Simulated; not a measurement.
# The self-interstitial Ga_i (6-fold void) in GaN (P6_3mc) at charge +2

Aim: the structure, spin and electronic states of Ga_i (6-fold void) in GaN (P6_3mc) with charge +2. The model is a cell of 72 host atoms with 1 Ga put in.

Main program and level: unnamed code; plane-wave PAW DFT, r2SCAN and HSE06; relaxation and single points of a defect supercell at fixed charge in a uniform background.

This is a report of a sequence of runs, with most program output left out.

In doubt: warnings of the run leave room for a lower electronic state (step 2), so energies may not be the lowest and differences between runs may mislead.

## Step 1: The structure

The cell holds 73 atoms: 37 Ga and 36 N. Its edges and angles: a = 9.550 Å, b = 9.550 Å, c = 10.368 Å, α = 90.0°, β = 90.0°, γ = 120.0°. It derives from GaN (space group P6_3mc). Nearest the centre at fractional (0.667, 0.667, 0.094): Ga73 at 0.00 Å, Ga62 at 2.08 Å, N60 at 2.08 Å, N68 at 2.08 Å, Ga70 at 2.08 Å, Ga38 at 2.08 Å, N36 at 2.08 Å, N47 at 2.45 Å. The cell carries charge +2.

Structure file:

Known beforehand: the electronic dielectric constant, (5.83, 5.83, 6.02), and the static one, (10.10, 10.10, 11.19), computed on the host (DFPT, PBEsol).

The cell's shortest repeat is 9.5 Å.

Spin is on, and the cell's moment is fixed at 1 μB.

## Step 2: Geometry, r2SCAN

Each atom starts 0.05 Å or so off its site in a random direction: a symmetric start keeps its symmetry, and would miss off-centre moves and Jahn–Teller distortions. Forces are taken at one point at (¼, ¼, ¼). The cell holds 2 electrons fewer than the neutral one, with a uniform background that keeps it neutral on the whole. The electron count is odd, so at least one spin is unpaired; this run locks the moment at 1 μB.

qp2_M1.relax/input.yaml reads:

```yaml
crystal:
  lattice:
    - [3.18327261, 0.0, 0.0]
    - [-1.5916363, 2.75679494, 0.0]
    - [0.0, 0.0, 5.18383173]
  atoms:
    - { symbol: Ga, position: [0.666667, 0.333333, 0.499106] }
    - { symbol: Ga, position: [0.333333, 0.666667, 0.999106] }
    - { symbol: "N", position: [0.666667, 0.333333, 0.875894] }
    - { symbol: "N", position: [0.333333, 0.666667, 0.375894] }
  supercell: [3, 3, 2]
  defects:
    - { interstitial: { symbol: Ga, position: [0.666667, 0.666667, 0.09375] } }
total_charge: 2
basis:
  ecutwfc: 500
  xc_grid: 2
hamiltonian:
  xc: r2scan
  pseudopotentials: { kind: paw, paw: { folder: soft_1 } }
kpoints:
  mp_grid: { grid: [1, 1, 1], shift: [0.25, 0.25, 0.25] }
magnetization:
  spin_polarized: true
  initial_magnetization: 1
  spin_locking: { lock_magnetization: hard }
scf:
  occupations: { method: fixed }
  max_iter: 60
output:
  forces: true
  charged_corrections:
    epsilon: [5.83, 5.83, 6.02]
    static_epsilon: [10.1, 10.1, 11.19]
    defect_position: [0.666667, 0.666667, 0.09375]
relax:
  f_tol: 0.02
  max_steps: 60
  random_displacement: { amplitude: 0.05, seed: 8973 }
checkpoint:
  write: "../qp2_M1.relax.run"
  compress: false
  write_wavefunctions: true
  write_every: 100000
```

Started as:

```bash
dft run input.yaml --threads 32 --pin off --max-ram 84787MiB --backend cuda --events-out ev --progress --plain --runs-dir out --max-vram 78GiB
```

Wall time 10 s (1 × NVIDIA GB200 with 32 threads of Arm Neoverse V2, shared host); peak memory 2.3 GiB; 33 s of CPU time.

Step by step:

```tsv
step	energy less that of the first step (eV)	largest force component (eV/Å)
1	0.0000	6.2384
2	-3.9180	2.0361
3	-5.1135	0.3172
4	-5.1327	0.5181
5	-5.1576	0.0631
6	-5.1583	0.0096
```

The atoms that moved most (Å, from the sites as typed, ahead of the random displacement, the mean shift of all atoms taken out):

```tsv
atom	dx	dy	dz	length
Ga73	0.000	0.001	0.288	0.288
Ga65	0.153	0.083	0.164	0.239
Ga33	0.004	-0.173	0.164	0.238
Ga41	-0.145	0.083	0.165	0.235
Ga62	0.058	-0.034	-0.215	0.225
Ga70	-0.002	0.074	-0.211	0.224
Ga38	-0.065	-0.035	-0.211	0.224
N43	-0.018	0.011	0.085	0.088
```

The largest force component ends at 0.0096 eV/Å, within the tolerance of 0.02 eV/Å. The energy fell by 5.16 eV, counted from the randomly displaced start.

Neighbours of Ga73 at the end:

```tsv
atom	distance (Å)
N68	1.958
N60	1.958
N36	1.959
Ga62	2.412
Ga70	2.414
Ga38	2.415
Ga41	2.499
Ga65	2.504
Ga33	2.505
```

## Step 3: Single point on the relaxed structure

Defect states can disperse in a cell of this size, so the energy is taken again at a 2×2×2 shifted mesh, on the relaxed structure. This run also reports how far each state near the gap is spread, and the spin density at the nuclei.

The sampling is now a 2×2×2 shifted mesh.

qp2_M1.semi/input.yaml reads:

```yaml
crystal:
  checkpoint: "../qp2_M1.relax.run"
  host: checkpoint
total_charge: 2
basis:
  ecutwfc: 500
  xc_grid: 2
hamiltonian:
  xc: r2scan
  pseudopotentials: { kind: paw, paw: { folder: soft_1 } }
kpoints:
  mp_grid: { grid: [2, 2, 2], shift: [0.5, 0.5, 0.5] }
magnetization:
  spin_polarized: true
  initial_magnetization: 1
  spin_locking: { lock_magnetization: hard }
scf:
  occupations: { method: fixed }
  max_iter: 60
output:
  forces: true
  charged_corrections:
    epsilon: [5.83, 5.83, 6.02]
    static_epsilon: [10.1, 10.1, 11.19]
    defect_position: [0.666667, 0.666667, 0.09375]
  eigenvalues: true
  eigenstates: { localisation: true }
  efg: {}
checkpoint:
  read: "../qp2_M1.relax.run"
  write: "../qp2_M1.semi.run"
  compress: false
  write_wavefunctions: false
  write_every: 100000
```

The job ended after 9.1 s (1 × NVIDIA GB200 with 32 threads; peak memory 2.5 GiB).

Under r2SCAN at a 2×2×2 shifted mesh the largest force component on this structure is 0.09 eV/Å.

From eigenstates.tsv, first k-point; energies on the run's zero. The participation number counts the atoms that a state is spread over, of 73; bands count from 0.

```tsv
spin	band	energy (eV)	occupation	participation	largest share on	share
down	323	9.089	1.00	41.0	N72	0.05
down	324	9.123	1.00	41.6	N48	0.05
down	325	9.164	1.00	44.3	N64	0.05
down	326	9.184	1.00	39.3	N48	0.04
down	327	9.399	1.00	46.4	N7	0.03
down	328	9.450	1.00	40.4	N8	0.04
down	329	12.571	0.00	10.1	Ga73	0.26
down	330	13.684	0.00	64.8	Ga73	0.03
down	331	14.195	0.00	47.1	N68	0.05
down	332	14.334	0.00	51.5	N60	0.05
down	333	14.470	0.00	62.3	Ga41	0.04
up	324	9.106	1.00	40.0	N48	0.06
up	325	9.135	1.00	43.6	N64	0.05
up	326	9.168	1.00	39.0	N48	0.04
up	327	9.377	1.00	45.2	N7	0.04
up	328	9.435	1.00	39.5	N8	0.05
up	329	11.648	1.00	9.0	Ga73	0.28
up	330	13.611	0.00	65.2	N36	0.03
up	331	14.103	0.00	42.6	Ga70	0.05
up	332	14.252	0.00	42.8	N60	0.06
up	333	14.434	0.00	61.4	Ga41	0.03
up	334	14.540	0.00	55.4	N60	0.05
```

Under r2SCAN at the first k-point of a 2×2×2 shifted mesh, the highest filled state is spin up, spread over 9 of 73 atoms, and the lowest empty one, 0.92 eV above it, is spin down, spread over 10 of 73 atoms.

The largest moments in the atoms' spheres: Ga73 0.11, N47 0.07, N71 0.07, N39 0.07, N68 0.06, N60 0.06 μB.

Isotropic hyperfine couplings from the contact spin densities (Fermi contact term with core polarisation, no dipolar part), the largest:

```tsv
atom	isotope	distance from the centre (Å)	contact spin density (e/Å³)	A (MHz)
Ga73	69Ga	0.29	25.4	4056.6
Ga9	69Ga	4.05	0.709	113.0
Ga49	69Ga	4.05	0.704	112.2
Ga57	69Ga	4.05	0.698	111.3
Ga70	69Ga	2.25	-0.533	-85.0
Ga38	69Ga	2.25	-0.533	-85.0
Ga62	69Ga	2.25	-0.524	-83.5
N60	14N	2.09	0.738	35.3
N68	14N	2.09	0.737	35.3
N36	14N	2.09	0.734	35.1
```

## Step 4: Geometry, HSE06

A change of functional changes the forces, most of all where a carrier localises, so the structure is relaxed again under HSE06.

The sampling is now one point at (¼, ¼, ¼).

qp2_M1.hrelax/input.yaml reads:

```yaml
crystal:
  checkpoint: "../qp2_M1.relax.run"
  host: checkpoint
total_charge: 2
basis:
  ecutwfc: 420
  xc_grid: 2
hamiltonian:
  xc: hse06
  pseudopotentials: { kind: paw, paw: { folder: soft_1 } }
kpoints:
  mp_grid: { grid: [1, 1, 1], shift: [0.25, 0.25, 0.25] }
magnetization:
  spin_polarized: true
  initial_magnetization: 1
  spin_locking: { lock_magnetization: hard }
scf:
  occupations: { method: fixed }
  max_iter: 60
output:
  forces: true
  charged_corrections:
    epsilon: [5.83, 5.83, 6.02]
    static_epsilon: [10.1, 10.1, 11.19]
    defect_position: [0.666667, 0.666667, 0.09375]
relax:
  f_tol: 0.03
  max_steps: 40
  escape_saddle: false
checkpoint:
  write: "../qp2_M1.hrelax.run"
  compress: false
  write_wavefunctions: true
  write_every: 100000
```

The job ended after 30 s (1 × NVIDIA GB200 with 32 threads; peak memory 2.9 GiB; 2.4 min of CPU time).

The steps of the relaxation:

```tsv
step	energy less that of the first step (eV)	largest force component (eV/Å)
1	0.0000	0.1435
2	-0.0027	0.0573
3	-0.0031	0.0154
```

The largest force component ends at 0.0154 eV/Å, within the tolerance of 0.03 eV/Å. The energy fell by 0.00 eV.

Neighbours of Ga73 at the end:

```tsv
atom	distance (Å)
N68	1.953
N60	1.954
N36	1.954
Ga62	2.418
Ga70	2.420
Ga38	2.421
Ga41	2.499
Ga65	2.503
Ga33	2.504
```

## Step 5: Levels and charges at this geometry

This run also reports how far each state near the gap is spread, and the spin density at the nuclei.

qp2_M1.hyb/input.yaml reads:

```yaml
crystal:
  checkpoint: "../qp2_M1.hrelax.run"
  host: checkpoint
total_charge: 2
basis:
  ecutwfc: 420
  xc_grid: 2
hamiltonian:
  xc: hse06
  pseudopotentials: { kind: paw, paw: { folder: soft_1 } }
kpoints:
  mp_grid: { grid: [1, 1, 1], shift: [0.25, 0.25, 0.25] }
magnetization:
  spin_polarized: true
  initial_magnetization: 1
  spin_locking: { lock_magnetization: hard }
scf:
  occupations: { method: fixed }
  max_iter: 60
output:
  forces: true
  charged_corrections:
    epsilon: [5.83, 5.83, 6.02]
    static_epsilon: [10.1, 10.1, 11.19]
    defect_position: [0.666667, 0.666667, 0.09375]
  eigenvalues: true
  eigenstates: { localisation: true }
  efg: {}
checkpoint:
  read: "../qp2_M1.hrelax.run"
  write: "../qp2_M1.hyb.run"
  compress: false
  write_wavefunctions: false
  write_every: 100000
```

It took 17 s on 1 × NVIDIA GB200 with 32 threads; peak memory 2.9 GiB.

Under HSE06 at one point at (¼, ¼, ¼), the highest filled state is spin up, spread over 8 of 73 atoms, and the lowest empty one, 1.49 eV above it, is spin down, spread over 10 of 73 atoms.

The largest moments in the atoms' spheres: Ga73 0.12, N39 0.07, N71 0.07, N47 0.07, N68 0.06, N36 0.06 μB.

Contact couplings A = (2/3) μ0 ge μB gN μN ρs / (2S h), for each element's most abundant magnetic isotope:

```tsv
atom	isotope	distance from the centre (Å)	contact spin density (e/Å³)	A (MHz)
Ga73	69Ga	0.29	26.1	4163.9
Ga57	69Ga	4.05	0.600	95.6
Ga62	69Ga	2.25	-0.564	-89.9
Ga38	69Ga	2.25	-0.481	-76.6
Ga70	69Ga	2.25	-0.478	-76.3
```

From the caveats of place-levels on the HSE06 run of this state at one point at (¼, ¼, ¼), each cut to its opening words:

- charge +2 (1 μB): how wide its charge is, is not read beside other atoms or cores, and a band state would take no correction
- charge +2 (1 μB): its displacements don't fall off away from the defect: farther atoms stand 0.026 Å off the host's places
- charge +2 (1 μB): flagged: stability check not made

## Step 6: Outcome

```yaml
charge: +2
total_moment: 1.00 μB, locked in the input
energy_gained_in_the_first_finished_relaxation_of_this_state_as_set_up: 5.16 eV, from the start as set up
largest_displacement_from_the_places_given_at_the_start_hse06: 0.29 Å, counted against the far atoms
neighbours_of_ga73_hse06: N 1.95, N 1.95, N 1.95, Ga 2.42, Ga 2.42, Ga 2.42 Å
correction_by_place_levels_image_charge_and_alignment_hse06: 1.35 eV
highest_filled_state_at_the_first_k_point_r2scan_2x2x2_shifted_mesh: spin up, spread over 9 of 73 atoms
lowest_empty_state_at_the_first_k_point_r2scan_2x2x2_shifted_mesh: 0.92 eV above it, spin down, spread over 10 of 73 atoms
largest_moment_in_an_atom_s_sphere_r2scan_2x2x2_shifted_mesh: 0.11 μB on Ga73, 0.3 Å from the centre
largest_contact_hyperfine_coupling_r2scan_2x2x2_shifted_mesh: 4057 MHz (69Ga, Ga73)
highest_filled_state_at_the_first_k_point_hse06_one_point_at: spin up, spread over 8 of 73 atoms
lowest_empty_state_at_the_first_k_point_hse06_one_point_at: 1.49 eV above it, spin down, spread over 10 of 73 atoms
largest_moment_in_an_atom_s_sphere_hse06_one_point_at: 0.12 μB on Ga73, 0.3 Å from the centre
largest_contact_hyperfine_coupling_hse06_one_point_at: 4164 MHz (69Ga, Ga73)
```

What this shows: At charge +2 the cell relaxes by 5.16 eV from its start (a figure that depends in part on that start) in its first finished relaxation; after the last one (HSE06) atoms stand up to 0.29 Å from the places given at the start; at the first k-point (r2SCAN, 2×2×2 shifted mesh) the highest filled state is spread over 9 of 73 atoms and the lowest empty one lies 0.92 eV above it. place-levels (HSE06) holds charge +2 at 1 μB, and puts (+3/+2) at 1.98 eV and (+2/+1) at 2.09 eV above the valence top, with a gap of 3.20 eV. The energy fell by 5.158 eV from the randomly displaced start; against the sites as typed, Ga73 ends farthest off, by 0.29 Å, once the mean shift is taken out. Under HSE06, first to last step the energy falls by 0.003 eV; the largest move, 0.006 Å, is that of Ga70. Keep in mind (HSE06 results): one k-point off the zone centre stands for the whole zone.

[Logs are printed without paths, hosts, clocks, repeated set-up lines and the standing remarks that a program may print on its own settings, such as how far it seeks lower states.]

[Hosts, paths, dates, database ids (printed as entryN), source tags and the programs' standing remarks are cut or masked in the printed files.]

[A defect's name tells the site on which it was built; relaxed atoms can leave that site.]

[For some hosts the program warned that the k-mesh of the response run may be too coarse for force constants and the static dielectric constant; such warnings are not shown here.]
